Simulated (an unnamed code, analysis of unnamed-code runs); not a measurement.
**Formation energy and levels of the complex NV in C (Fd-3m)**

Wanted: the transition levels of a complex in C (Fd-3m), from a cell of 64 host atoms with 1 site emptied and 1 N put on a site of the host.

Calculated with the unnamed code; place-levels on PBE runs: charge-transition levels and formation energies with image-charge correction and potential alignment at the atomic sites.

Experimental background.

For C, diamond (bulk crystal), “Enhanced Electron Emission Performance and Air‐Surface Stability in ScO‐Terminated Diamond for Thermionic Energy Converters” (2024, pmc:11600692) quotes earlier work: band gap (experimental band gap used as input) 5.47 eV [Literature experimental gap used as input, no source or temperature given; indirect gap …].

## Step 1: Set-up

The cell holds 63 atoms: 62 C and 1 N. Its edges and angles: a = 7.143 Å, b = 7.143 Å, c = 7.143 Å, α = 90.0°, β = 90.0°, γ = 90.0°. It derives from C (space group Fd-3m). Nearest the centre at fractional (0.500, 0.500, 0.500): C60 at 1.55 Å, N16 at 1.55 Å, C38 at 1.55 Å, C23 at 1.55 Å, C42 at 2.53 Å, C44 at 2.53 Å, C28 at 2.53 Å, C27 at 2.53 Å.

The host's dielectric constants go in as inputs: 5.85 for the electrons alone, 5.85 with the ions, from a response run on this crystal (DFPT, PBE) at that run's own cell.

The cell's shortest repeat is 7.1 Å.

## Step 2: The runs of each charge state

A transition level is the Fermi level at which two charge states cost the same, so each charge needs its own total energy, at its own relaxed structure.

Random displacements of about 0.05 Å break the site symmetry at the start, so that the relaxation can reach a distorted minimum if there is one. Forces are taken at the zone centre alone. The cell holds 1 electron more than the neutral one, with a uniform background that keeps it neutral on the whole. The moment is locked at 2 μB to get this spin state; other moments, where tried, are runs of their own.

The sampling was tested on the host first: at the k-points planned (1x1x1 Gamma-centred) its energy lies 0.091 eV an atom from the dense-mesh value, so the final energies take a denser sampling.

One of the inputs; charge, spin and start change from state to state.

qm1_M2.relax_smeared/input.yaml reads:

```yaml
crystal:
  lattice:
    - [7.14312472, 0.0, 0.0]
    - [0.0, 7.14312472, 0.0]
    - [0.0, 0.0, 7.14312472]
  atoms:
    - { symbol: C, position: [0.0, 0.0, 0.0] }
    - { symbol: C, position: [0.0, 0.25, 0.25] }
    - { symbol: C, position: [0.25, 0.0, 0.25] }
    - { symbol: C, position: [0.25, 0.25, 0.0] }
    - { symbol: C, position: [0.125, 0.125, 0.125] }
    - { symbol: C, position: [0.125, 0.375, 0.375] }
    - { symbol: C, position: [0.375, 0.125, 0.375] }
    - { symbol: C, position: [0.375, 0.375, 0.125] }
    - { symbol: C, position: [0.0, 0.0, 0.5] }
    - { symbol: C, position: [0.0, 0.25, 0.75] }
    - { symbol: C, position: [0.25, 0.0, 0.75] }
    - { symbol: C, position: [0.25, 0.25, 0.5] }
    - { symbol: C, position: [0.125, 0.125, 0.625] }
    - { symbol: C, position: [0.125, 0.375, 0.875] }
    - { symbol: C, position: [0.375, 0.125, 0.875] }
    - { symbol: "N", position: [0.375, 0.375, 0.625] }
    - { symbol: C, position: [0.0, 0.5, 0.0] }
    - { symbol: C, position: [0.0, 0.75, 0.25] }
    - { symbol: C, position: [0.25, 0.5, 0.25] }
    - { symbol: C, position: [0.25, 0.75, 0.0] }
    - { symbol: C, position: [0.125, 0.625, 0.125] }
    - { symbol: C, position: [0.125, 0.875, 0.375] }
    - { symbol: C, position: [0.375, 0.625, 0.375] }
    - { symbol: C, position: [0.375, 0.875, 0.125] }
    - { symbol: C, position: [0.0, 0.5, 0.5] }
    - { symbol: C, position: [0.0, 0.75, 0.75] }
    - { symbol: C, position: [0.25, 0.5, 0.75] }
    - { symbol: C, position: [0.25, 0.75, 0.5] }
    - { symbol: C, position: [0.125, 0.625, 0.625] }
    - { symbol: C, position: [0.125, 0.875, 0.875] }
    - { symbol: C, position: [0.375, 0.625, 0.875] }
[... 26 lines left out ...]
    - { symbol: C, position: [0.75, 0.5, 0.75] }
    - { symbol: C, position: [0.75, 0.75, 0.5] }
    - { symbol: C, position: [0.625, 0.625, 0.625] }
    - { symbol: C, position: [0.625, 0.875, 0.875] }
    - { symbol: C, position: [0.875, 0.625, 0.875] }
    - { symbol: C, position: [0.875, 0.875, 0.625] }
  host:
    repeats: [2, 2, 2]
    atoms:
      - { symbol: C, position: [0.0, 0.0, 0.0] }
      - { symbol: C, position: [0.0, 0.5, 0.5] }
      # ... 6 more atoms of the perfect host
total_charge: -1
basis:
  ecutwfc: 420
  xc_grid: 2
hamiltonian:
  xc: pbe
kpoints:
  mp_grid: { grid: [1, 1, 1] }
magnetization:
  spin_polarized: true
  initial_magnetization: 2
  spin_locking: { lock_magnetization: hard }
scf:
  occupations: { method: fermi_dirac, width: 0.01 }
  max_iter: 80
output:
  forces: true
  charged_corrections:
    epsilon: 5.85
    static_epsilon: 5.85
    defect_position: [0.5, 0.5, 0.5]
relax:
  f_tol: 0.01
  max_steps: 80
  random_displacement: { amplitude: 0.05, seed: 5526 }
checkpoint:
  write: "../qm1_M2.relax_smeared.run"
  compress: false
  write_wavefunctions: true
  write_every: 100000
```

Run with:

```
dft run input.yaml --threads 4 --pin off --max-ram 8478MiB --backend cpu --events-out ev --progress --plain --runs-dir out
```

The relaxed structure is kept and the sampling changed to a 2×2×2 shifted mesh.

The run of this state that the levels use, under PBE:

qm1_M2.point/input.yaml reads:

```yaml
crystal:
  checkpoint: "../qm1_M2.relax_smeared.run"
  host: checkpoint
total_charge: -1
basis:
  ecutwfc: 420
  xc_grid: 2
hamiltonian:
  xc: pbe
kpoints:
  mp_grid: { grid: [2, 2, 2], shift: [0.5, 0.5, 0.5] }
magnetization:
  spin_polarized: true
  initial_magnetization: 2
  spin_locking: { lock_magnetization: hard }
scf:
  occupations: { method: fermi_dirac, width: 0.01 }
  max_iter: 80
output:
  forces: true
  eigenvalues: true
  charged_corrections:
    epsilon: 5.85
    static_epsilon: 5.85
    defect_position: [0.5, 0.5, 0.5]
  eigenstates: { localisation: true }
  populations: true
  efg: {}
  band_densities: [{ bands: [v1, v1] }, { bands: [c1, c1] }]
  write_density: true
  write_potential: true
  volumetric_format: npy
checkpoint:
  read: "../qm1_M2.relax_smeared.run"
  write: "../qm1_M2.point.run"
  compress: false
  write_wavefunctions: false
  write_every: 100000
```

Run with:

```
dft run input.yaml --threads 4 --pin off --max-ram 8478MiB --backend cpu --events-out ev --progress --plain --runs-dir out
```

Relaxations under PBE at the zone centre alone; times on 4 threads of Arm Neoverse V2, shared host:

```
charge  moment (μB)  occupations    outcome  steps  largest displacement against the far atoms (Å)  time
    −1            2  fermi-dirac  converged      6                                            0.16  21 s
     0            1  fermi-dirac  converged      7                                            0.14  39 s
    +1            0  fermi-dirac  converged      6                                            0.14  16 s
```

Single points under PBE at a 2×2×2 shifted mesh; times on 4 threads of Arm Neoverse V2, shared host:

```
charge  moment (μB)  occupations    outcome  time
    −1            2  fermi-dirac  converged  25 s
     0            1  fermi-dirac  converged  56 s
    +1            0  fermi-dirac  converged  18 s
```

Distances (Å) from the ideal centre to the nearest atoms after relaxation with PBE:

```
charge  moment (μB)      1.      2.      3.      4.      5.      6.
    −1            2  C 1.67  C 1.67  C 1.67  N 1.70  C 2.50  C 2.50
     0            1  C 1.66  C 1.68  C 1.68  N 1.68  C 2.49  C 2.49
    +1            0  C 1.68  C 1.68  N 1.68  C 1.69  C 2.48  C 2.48
```

## Step 3: Levels against the band edges, PBE

A charged cell interacts with its images and the background, and its potential has another zero than the host's. place-levels removes the first by a point-charge model, screened by the static dielectric constant since the ions have relaxed around the charge, and the second by comparing potentials at atoms far from the defect.

The host is a run of the defect-free crystal in the same cutoffs, grids and k-points, so that basis and sampling errors cancel in part in the differences. The host is run in a cell of 8 atoms on a matching mesh. Its band edges are searched through the zone by a band path, so the gap is smaller than, or equal to, that on the mesh. Chemical potentials are energies per atom of C (diamond) and N (N2 molecule), run with the same functional and cutoff. Carbon is taken as diamond, which semilocal functionals can put about 0.1 eV an atom over graphite.

levels.point.yaml reads:

```yaml
host:
  run: host.point.run
states: [qm1_M2.point.run, q0_M1.point.run, qp1.point.run]
geometry_from:
  qm1_M2.point.run: qm1_M2.relax_smeared.run
  q0_M1.point.run: q0_M1.relax_smeared.run
  qp1.point.run: qp1.relax_smeared.run
chemical_potentials:
  C:
    energy: -250.807873
    dataset: <sha256 of the dataset>
  "N":
    energy: -384.012968
    dataset: "<sha256 of the dataset>"
epsilon: 5.85
static_epsilon: 5.85
vertical:
  - { from: qm1_M2.point.run, to: qm1_M2.point_neutral.run }
  - { from: qp1.point.run, to: qp1.point_neutral.run }
```

Run with:

```
dft place-levels levels.point.yaml -- --threads 4 --pin off --max-ram 8478MiB
```

It took 0.33 s on 4 threads of Arm Neoverse V2, shared host.

Then come: the same at the relaxations' own k-points.

What does the calculation give for the gap of the host, level (plus 1/0) and level (0/minus 1)?

Of the charges placed (−1, 0 and +1), the lowest changes at 0.74 eV (+1/0) and 2.02 eV (0/−1) above the valence top, in a gap of 4.13 eV. Charges above +1 and below −1 were not placed, so these runs say nothing of levels that involve them. States placed: +1 at 0 μB; 0 at 1 μB; −1 at 2 μB. Other spin states or structures, where not listed, weren't placed.

| Item | Value |
| --- | --- |
| gap of the host | 4.13 eV (PBE) |
| level (plus 1/0) | 0.74 eV above the valence top |
| level (0/minus 1) | 2.02 eV above the valence top |
| lowest of the charges placed, just above the valence top (0.02 eV) | +1 |
| lowest of the charges placed, just below the conduction bottom (0.02 eV) | −1 |
| lowest formation energy at mid-gap of the charges run, elemental references | 6.02 eV |

N is taken at its element; compounds, which aren't counted here, bound the chemical potentials and would shift these formation energies. Going from the zone centre alone to a 2×2×2 shifted mesh moves the levels that carry no band-filling term by up to 0.52 eV and formation energies against the elements by up to 1.63 eV. Charge +1 ran without spin polarisation alone, with filled and empty levels under 1 eV apart; a triplet, if lower, would move its levels. Keep in mind: the images are only 7.1 Å apart; PBE makes the gap too small and tends to spread out bound carriers; where a gas molecule sets a chemical potential or the host's formation energy, its binding is uncorrected; force components of up to 0.40 eV/Å remain in a run at the final settings.

Computed beside measured:

| quantity | measured | PBE |
| --- | --- | --- |
| band gap (least gap of the host) (eV) | 5.47 | 4.13 (-1.34 eV) |

Measured values from pmc:11600692 (2024).

**Verdict.** The band gap is off by -1.34 eV: a clear miss. Local and semilocal functionals usually give gaps below the measured ones. Zero-point and thermal motion shift the measured gap.

[Logs are printed without paths, hosts, clocks, repeated set-up lines and the standing remarks that a program may print on its own settings, such as how far it seeks lower states.]

[Hosts, paths, dates, database ids (printed as entryN), source tags and the programs' standing remarks are cut or masked in the printed files.]

[Where a table of states has a column of steps, it counts the stored structures, which are thinned; the runs took as many ionic steps or more.]

[A defect's name tells the site on which it was built; relaxed atoms can leave that site.]

[For some hosts the program warned that the k-mesh of the response run may be too coarse for force constants and the static dielectric constant; such warnings are not shown here.]
